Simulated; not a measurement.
# Angle-resolved view of monolayer FeSi2Se4, part 2 of 4

Wanted: the bands by layer, the work function or ionisation potential, and valence spectra of monolayer FeSi2Se4.

DFT, PBE, plane-wave PAW, default files, scalar-relativistic (the session's first sound run).

So far, work function, upper face (eV): step 3 (relaxing the atoms) 4.74.

### Step 4. Layer-resolved bands, DOS and potential

The main run: bands along the zone's path, the projected DOS and the planar potential.

Contents of input.yaml:

```yaml
crystal:
  lattice:
    - [3.604769443, 0.0, 0.0]
    - [0.007115915, 6.513406511, 0.0]
    - [0.0, 0.0, 18.9087076494]
  atoms:
    - { symbol: Se, position: [0.4802903878, 0.1215698113, 0.6027804597] }
    - { symbol: Se, position: [0.9805852459, 0.5880324565, 0.5853737483] }
    - { symbol: Si, position: [0.9799673766, 0.9262281251, 0.5600119876] }
    - { symbol: Fe, position: [0.480812018, 0.452165614, 0.5], spin: 3.0 }
    - { symbol: Si, position: [0.9816566594, 0.9781031029, 0.4399880124] }
    - { symbol: Se, position: [0.9810387901, 0.3162987715, 0.4146262517] }
    - { symbol: Se, position: [0.4813336482, 0.7827614167, 0.3972195403] }
magnetization:
  spin_polarized: true
kpoints:
  mp_grid: { grid: [10, 6, 1] }
scf:
  occupations: { method: fermi_dirac, width: 0.05 }
  n_extra_bands: 11
hamiltonian:
  xc: pbe
  pseudopotentials: { kind: paw }
output:
  forces: true
  write_potential: true
  volumetric_format: []
  dos:
    projected: true
    de: 0.05
    e_range: [-30, 12]
    method: { smearing: { sigma: 0.15, scheme: gaussian } }
  eigenstates:
    kpoints:
      - [0.5, 0.0, 0.0]
      - [0.46875, 0.0, 0.0]
      - [0.4375, 0.0, 0.0]
      - [0.40625, 0.0, 0.0]
      - [0.375, 0.0, 0.0]
      - [0.34375, 0.0, 0.0]
      # [... 40 more points ...]
      - [0.5, 0.125, 0.0]
      - [0.5, 0.0625, 0.0]
    e_range: [-8.0, 4.0]
    unfold:
      supercell_matrix: [[1, 0, 0], [0, 1, 0], [0, 0, 1]]
      layers:
        axis: 3
        edges: [0.185677, 0.433744, 0.463475, 0.536525, 0.566256, 0.814323]
```

The run is started by

```sh
> dft run input.yaml --threads 8 --pin off --max-ram 20480MiB --backend cpu --events-out ev --progress --plain --runs-dir out
```

Numbers of over 12 decimals in the logs are rounded to 6 here.

The program printed:

```text
[...]
Crystal: 7 atoms, lattice volume = 443.964 Å³
Basis set: ecut = 420 eV, 8623 PW (Γ), exchange–correlation on 50×90×256 points (8 copies of the dense FFT grid, shifted against one another)
Bands: 55, of which v1, the nominal top of the filled ones, is band 44 counted from 1 (43 counted from 0)
Symmetry: 2 space group operations
[...]
k-points: 32 of 60
[...]
Starting moments: Σ|m| = 3 μB on 1 of 7 sites
[...]
SCF iter  17: F=-27630.243221 eV  HF=-27630.243221 eV  |F-HF|=6.16e-9  |Δ(HF+E_count)|=   1.10e-7  Δρ=3.23e-6 (↑3.75e-7 ↓3.23e-6)  dr2=1.56e-8  dr2_m=1.05e-8  M=3.762 μB ∫|m|=3.833 μB  ethr=4.36e-11  ⟨swp⟩=16.3  Hψ=25159  notcnv=0
SCF 1 converged in 17 iterations: F = -27630.243221 eV  dr2 = 1.56e-8
[...]
SCF converged after 17 iterations
Magnetization: 3.7624 μB (45.8812 up, 42.1188 down)
Absolute magnetization: 3.8202 μB (∫|ρ↑−ρ↓|, with the PAW one-centre terms)
[...]
Per-site moments (μB) at R_I (Å): [(0.036082, 0.968473), (0.054329, 0.929941), (0.00382772, 0.929941), (3.237911, 1.062713), (0.00382772, 0.929941), (0.054329, 0.929941), (0.036082, 0.968473)]
Free energy (F): -27630.243221 eV
[...]
Internal energy: -27630.221294 eV  (E = F + TS)
E sigma→0 (E₀):  -27630.232257 eV
Entropy (-TS):   -0.021926 eV (-3.132 meV/atom)
Fermi energy:    -0.117233 eV
[...]
--- Forces (eV/Å), atoms counted from 1 ---
  atom   1  Se    -0.01359105    -0.00721880     0.11835552
  atom   2  Se     0.00031013    -0.00534071     0.09606006
  atom   3  Si     0.01887271     0.00300074     0.06546103
  atom   4  Fe     0.00000000     0.00000000     0.00000000
  atom   5  Si    -0.01887271    -0.00300074    -0.06546103
  atom   6  Se    -0.00031013     0.00534071    -0.09606006
  atom   7  Se     0.01359105     0.00721880    -0.11835552
  max |Σ_I F_I| component: 2.78e-17 eV/Å
--- Band table (eV; the first three rows and the last of 64) ---
  k-point 0 ↑: bands = [... 40 lower, -2.1410, -2.1213, -2.0163, -1.1283, -0.9188, 0.1763, 0.6428, 0.9637, ... 7 higher]
  k-point 1 ↑: bands = [... 40 lower, -2.5261, -2.1455, -1.8958, -1.2098, -1.1087, 0.1373, 0.8278, 1.0904, ... 7 higher]
  k-point 2 ↑: bands = [... 40 lower, -2.3771, -2.1439, -1.5806, -1.4834, -1.3802, 0.0717, 0.9388, 1.2262, ... 7 higher]
  k-point 31 ↓: bands = [... 40 lower, -2.3257, -0.6419, -0.1215, 0.6865, 0.7565, 1.3118, 1.3245, 1.7331, ... 7 higher]
```

Run time: 44 s. Hardware: 8 threads of Arm Neoverse V2, shared host; peak memory 2.1 GiB.

Numbers from this step:

```
free energy                                    : -27630.2432 eV
energy at zero smearing                        : -27630.2323 eV
smearing term TS                               : 0.02193 eV
Fermi energy                                   : -0.1172 eV
magnetization                                  : 3.762 μB
absolute magnetization                         : 3.820 μB
site moments                                   : 0.03608, 0.05433, 0.003828, 3.238, 0.003828, 0.05433, 0.03608 μB
zero of energy                                 : Fermi level
share of occupied states in no projected shell : 0.0125 of the occupied states in the window
DOS at the Fermi level                         : 2.846 states/eV/cell
work function, upper face                      : 4.750 eV
work function, lower face                      : 4.750 eV
```

A(k,E), total, spin up over k along the path and E. Zero: Fermi level.

Ten even steps from '_' (0.09 eV⁻¹) to '@' (5.31 eV⁻¹), each cell a mean:
```
--------::..::--::::::::----====--::::====::::::::::::------
====++++++==--::------======::::----++==--==--::::::------==
====--::----++++======--::______..====--::----======--==++==
....::::::::--==::......________::::..::==----======++++::..
______________..--::..::--------::______..::--::::::::..____
________________..--==----::::::____________..::::::..______
________________..::--::::::::::..______________..__________
::....______..::::..............::::::::::::::::::::::::::::
......::----==--------::....................::::::::........
..::::----::::::------==++++++++====----::::::......::::::..
++++======++++**++++++======++******++==----::::::::::--==++
++++====++**############++++======++******++==========++**++
==++++**##**++++====++****++++++==----==**%%%%%%%%%%%%**++==
==++########****############**************##%%@@@@@@%%##++==
##********######%%@@@@@@@@@@%%######********++++++++**##%%##
**####++==::::==++----====++**##%%%%%%**++++++******++==++**
++==--::....----..____....--++++++********==----::--====++++
**++==--==++==..______..::::..........----====------==++****
..::--==--::..::::::::::..______________....::::::::::......
__________________________..::::::::..______________________
________..::::::......::::..________..::..__________________
____..::..________....__________________....________________
```
Columns: k along the path (Å⁻¹) from 0 to 2.71 (not evenly spaced); rows upwards: E (eV) from -7.7 to 3.7.

A(k,E), total, spin dn over k along the path and E. Zero: Fermi level.

Ten even steps from '0' (0.08 eV⁻¹) to '9' (4.58 eV⁻¹), each cell a mean:
```
334432133223345532245411112222
556665423444432234643455443345
555334675443210014443345655776
222333455443322243135554455533
455555567777777764455677677554
333333223445555544444456664444
444555544444444445554433223444
333334455555555544333333333333
111111111333222211111122222111
000001123333455543211000000000
332334577775544455443222112233
667766776667544445555667876666
444558986666533334567787666654
223598544557875543234556666422
567742124555565556665544344565
775210134112347999875555554346
643322430000123334555432234676
654457421111210000123455555555
112331112221001110000111111000
000000000000122222200000000000
000012222222200000121000000000
001210000000000000001200000000
```
Columns: k along the path (Å⁻¹) from 0 to 2.71 (not evenly spaced); rows upwards: E (eV) from -7.7 to 3.7.

A(k,E), top over k along the path and E. Zero: Fermi level.

Ten even steps from '_' (0.05 eV⁻¹) to '@' (2.69 eV⁻¹), each cell a mean:
```
----==----..::--::::::----======--::::====--......::::------
******####**==::------====--::::::==##========--::------==**
++====----==****======--::______..++====------========++**++
....::::::::--++--::::::........----..::++++========++++::..
____..........::++==--==++++++++==......::--==------==::..__
________________::==++==------::..________..::------..______
________________..::--::::::......____________......________
....________....::..........................................
______......::::::----::............____........::....______
..............::------==++++++++==--::::........__..........
----::::----==******++==========++++==--::::..........::::--
++++++++++**%%####******==--------==++++++====++++++====++++
----==++**####**++++++**++==----::::--==++##%%##******++==--
::::--++%%##++==++++**##%%##****++----====++**########++--::
****####++------++####**##%%****####****++++====--====**##**
####**--::....==++::::::--==%%@@@@@@@@##**++++****++==--==**
**==--::::::====..______..--====++**##****++----::--++**##**
****++==++##==::....__..::::..........--====++======++******
....--====::....::::::....__......______......::::::::......
________________________..::::::::::::..____________________
______..::----::::::::::::..________..::..__________________
__..::--....____......__________________::::________________
```
Columns: k along the path (Å⁻¹) from 0 to 2.71 (not evenly spaced); rows upwards: E (eV) from -7.7 to 3.7.

A(k,E), middle over k along the path and E. Zero: Fermi level.

Ten even steps from '_' (0.04 eV⁻¹) to '@' (2.94 eV⁻¹), each cell a mean:
```
::::::::......::......::::--====::....--==--..::::::::::::::
::::--------::::::----====--::::------::::------------::::::
++====::::--==++======--::..____..----::..::--==++======++++
--------------------==--::::....::::..::--==========++==----
++**********++++++++++++++++++++++====++++******##****++++++
++====--------::::::----====++++++++++====++++++++++++==++++
**************++++++++++++++******####****++==------==++++**
****++++++++**####################**++++++++++++++++++++****
::::::------------------::::::::::::::::::----======--::::::
::::::::::::::::::::::--==============--::::::......::::::::
**************************++******++++**++====--------==++**
########**##############************####**##################
####**********++++++++++**********++++**##%%%%%%%%@@@@%%####
****####%%##**####%%%%##**++++++++**++++**##@@@@@@@@%%##****
**++++++++**######%%%%######******++++******++++++**********
==++++==--::::----------====++++******++======++++++==----==
--::::::....::..________..::----------------::::::::--------
----::::----::..............________....::::::::::::::------
__..............::::::..______________________........______
____________________________....____________________________
____________________________________________________________
____________________________________________________________
```
Columns: k along the path (Å⁻¹) from 0 to 2.71 (not evenly spaced); rows upwards: E (eV) from -7.7 to 3.7.

Peaks of A(k,E) at the labelled points: for each region the eleven nearest the zero at most, each over 6 % of that point's highest, and the highest may be left out; weight and spread sum the levels within three half widths or 0.3 eV, so near peaks share levels. Peaks of the spectral function, the first 40 of 124 rows:

| point | weight on | E (eV) | A (1/eV) | weight near the peak | rms spread of levels (eV) |
| --- | --- | --- | --- | --- | --- |
| X | total | -4.2 | 7.931 | 9 | 0.299 |
| X | total | -3.82 | 7.16 | 8 | 0.243 |
| X | total | -2.44 | 7.072 | 8 | 0.312 |
| X | total | -1.96 | 6.155 | 7 | 0.32 |
| X | total | -0.26 | 3.565 | 3 | 0.275 |
| X | total | 0.34 | 2.72 | 3 | 0.354 |
| X | total | 0.64 | 2.67 | 3 | 0.374 |
| X | total | 1.24 | 2.652 | 3 | 0.383 |
| X | total | 1.58 | 2.719 | 2 | 0.181 |
| X | total | 2.38 | 6.765 | 5 | 0.23 |
| X | total | 3.06 | 5.731 | 5 | 0.267 |
| X | top | -5.16 | 2.46 | 2.408 | 0.265 |
| X | top | -4.2 | 2.36 | 2.582 | 0.283 |
| X | top | -3.9 | 2.063 | 2.257 | 0.224 |
| X | top | -2.42 | 1.75 | 1.809 | 0.309 |
| X | top | -1.96 | 1.267 | 1.723 | 0.331 |
| X | top | -0.3 | 0.458 | 0.241 | 0.041 |
| X | top | 0.64 | 0.192 | 0.117 | 0.352 |
| X | top | 1.62 | 0.38 | 0.156 | 0.152 |
| X | top | 2.38 | 1.694 | 1.365 | 0.257 |
| X | top | 3.02 | 1.935 | 1.634 | 0.235 |
| X | middle | -3.68 | 2.442 | 2.89 | 0.391 |
| X | middle | -3.12 | 2.094 | 3.139 | 0.441 |
| X | middle | -2.6 | 2.605 | 2.513 | 0.285 |
| X | middle | -1.98 | 2.757 | 2.41 | 0.285 |
| X | middle | -0.22 | 2.261 | 2.104 | 0.276 |
| X | middle | 0.34 | 2.063 | 2.48 | 0.354 |
| X | middle | 0.64 | 2.012 | 2.511 | 0.378 |
| X | middle | 1.24 | 1.973 | 2.338 | 0.374 |
| X | middle | 1.56 | 1.666 | 1.529 | 0.18 |
| X | middle | 2.38 | 2.032 | 1.297 | 0.145 |
| X | middle | 3.16 | 0.895 | 0.47 | 0.112 |
| Γ | total | -3.9 | 8.932 | 8 | 0.23 |
| Γ | total | -3.22 | 7.449 | 7 | 0.263 |
| Γ | total | -2.5 | 7.661 | 8 | 0.331 |
| Γ | total | -1.98 | 8.714 | 9 | 0.288 |
| Γ | total | -0.92 | 5.151 | 4 | 0.254 |
| Γ | total | -0.1 | 3.602 | 4 | 0.3 |
| Γ | total | 0.36 | 4.546 | 5 | 0.325 |
| Γ | total | 0.78 | 5.051 | 6 | 0.358 |

The DOS has structure finer than the step of the table below, so its rows give means over 0.5 eV, whole bins alone (the curve runs from -16.9 to 4.03 eV). Peaks (eV: height): total -13.28: 8.84, -3.88: 7.51, -2.48: 7.79, -1.98: 7.78; Se 4p -5.17: 3.11, -3.48: 4.48, -2.48: 5.73, -1.98: 4.18; Fe 3d -3.17: 2.38, -1.98: 2.81, -0.17: 2.98, 0.53: 2.44; Si 3p -5.58: 1.42, 1.93: 1.48, 2.92: 2.12, 3.83: 1.54; Si 3s -9.47: 0.779, -8.97: 0.833, -6.97: 0.500, 2.83: 0.608.

* holds the states left over by the projection beside any projected weight of its own. DOS against E, zero at the Fermi level; means over each step; 7 of 8 lines; values in states/eV/cell:

| E (eV) | total | Se 4p | Fe 3d | Si 3p | Si 3s | Se 4s | Fe 4p* |
| --- | --- | --- | --- | --- | --- | --- | --- |
| -16.0 | 0 | 0 | 0 | 0 | 0 | 0 | 0 |
| -15.5 | 0.00632 | 1.7e-4 | 0 | 9.1e-5 | 0.00161 | 0.00401 | 0 |
| -15.0 | 1.06 | 0.0392 | 1.0e-4 | 0.0319 | 0.261 | 0.676 | 6.1e-5 |
| -14.5 | 2.68 | 0.0825 | 0.00280 | 0.247 | 0.450 | 1.85 | 2.6e-4 |
| -14.0 | 2.78 | 0.0701 | 0.00665 | 0.337 | 0.256 | 2.06 | 2.7e-4 |
| -13.5 | 5.74 | 0.0823 | 0.0319 | 0.700 | 0.171 | 4.61 | 0.00160 |
| -13.0 | 3.73 | 0.0496 | 0.0445 | 0.400 | 0.133 | 3.07 | 0.00128 |
| -12.5 | 0.00547 | 7.4e-5 | 1.0e-4 | 5.5e-4 | 2.2e-4 | 0.00451 | 0 |
| -12.0 | 0 | 0 | 0 | 0 | 0 | 0 | 0 |
| -11.5 | 0 | 0 | 0 | 0 | 0 | 0 | 0 |
| -11.0 | 0 | 0 | 0 | 0 | 0 | 0 | 0 |
| -10.5 | 0 | 0 | 0 | 0 | 0 | 0 | 0 |
| -10.0 | 0.0596 | 0.0167 | 5.6e-4 | 0.00501 | 0.0305 | 0.00647 | 4.0e-4 |
| -9.5 | 1.06 | 0.271 | 0.00599 | 0.0920 | 0.541 | 0.138 | 0.00738 |
| -9.0 | 1.48 | 0.341 | 0.00836 | 0.163 | 0.675 | 0.270 | 0.00911 |
| -8.5 | 1.48 | 0.332 | 0.00612 | 0.231 | 0.571 | 0.312 | 0.0118 |
| -8.0 | 1.01 | 0.427 | 0.00425 | 0.148 | 0.352 | 0.0630 | 0.0127 |
| -7.5 | 0.771 | 0.340 | 0.00525 | 0.0768 | 0.262 | 0.0763 | 0.0105 |
| -7.0 | 1.45 | 0.700 | 0.0160 | 0.106 | 0.423 | 0.182 | 0.0196 |
| -6.5 | 0.664 | 0.291 | 0.0194 | 0.0522 | 0.186 | 0.0960 | 0.00845 |
| -6.0 | 0.631 | 0.355 | 0.0225 | 0.182 | 0.0105 | 0.0195 | 0.00713 |
| -5.5 | 4.34 | 2.53 | 0.140 | 1.23 | 0.0392 | 0.153 | 0.0487 |
| -5.0 | 4.07 | 2.42 | 0.157 | 1.04 | 0.0581 | 0.117 | 0.0453 |
| -4.5 | 4.78 | 2.83 | 0.464 | 1.14 | 0.0693 | 0.144 | 0.0678 |
| -4.0 | 6.46 | 3.55 | 1.66 | 0.938 | 0.0460 | 0.127 | 0.0857 |
| -3.5 | 7.04 | 4.03 | 1.83 | 0.756 | 0.0385 | 0.179 | 0.0966 |
| -3.0 | 6.35 | 3.65 | 1.91 | 0.459 | 0.0545 | 0.130 | 0.0958 |
| -2.5 | 7.04 | 4.95 | 1.43 | 0.334 | 0.0608 | 0.0827 | 0.140 |
| -2.0 | 6.42 | 3.65 | 2.12 | 0.382 | 0.0712 | 0.0542 | 0.122 |
| -1.5 | 2.99 | 2.09 | 0.492 | 0.225 | 0.0575 | 0.0210 | 0.0871 |
| -1.0 | 1.87 | 1.35 | 0.352 | 0.0778 | 0.0184 | 0.0144 | 0.0442 |
| -0.5 | 2.05 | 0.814 | 1.05 | 0.0771 | 0.0267 | 0.0294 | 0.0518 |
| 0.0 | 3.19 | 0.636 | 2.33 | 0.0908 | 0.0249 | 0.0218 | 0.0837 |
| 0.5 | 2.55 | 0.288 | 2.10 | 0.0548 | 0.0266 | 0.0163 | 0.0590 |
| 1.0 | 2.24 | 0.412 | 1.18 | 0.284 | 0.152 | 0.0878 | 0.101 |
| 1.5 | 4.66 | 1.25 | 1.79 | 0.799 | 0.359 | 0.165 | 0.255 |
| 2.0 | 3.84 | 1.28 | 0.217 | 1.32 | 0.399 | 0.172 | 0.379 |
| 2.5 | 3.95 | 1.39 | 0.127 | 1.24 | 0.502 | 0.0988 | 0.515 |
| 3.0 | 5.14 | 1.66 | 0.0875 | 1.71 | 0.527 | 0.173 | 0.809 |
| 3.5 | 3.52 | 0.845 | 0.0444 | 1.02 | 0.244 | 0.0994 | 0.970 |

[end of part 2 of 4]

[Logs are printed without paths, hosts, clocks, repeated set-up lines and the standing remarks that a program may print on its own settings, such as how far it seeks lower states.]

[Hosts, paths, dates, database ids (printed as entryN), source tags and the programs' standing remarks are cut or masked in the printed files.]

[Maps of the electrostatic potential energy from the program leave out the sawtooth potential of an applied field or a dipole correction, so their vacuum need not be flat; work functions include it.]
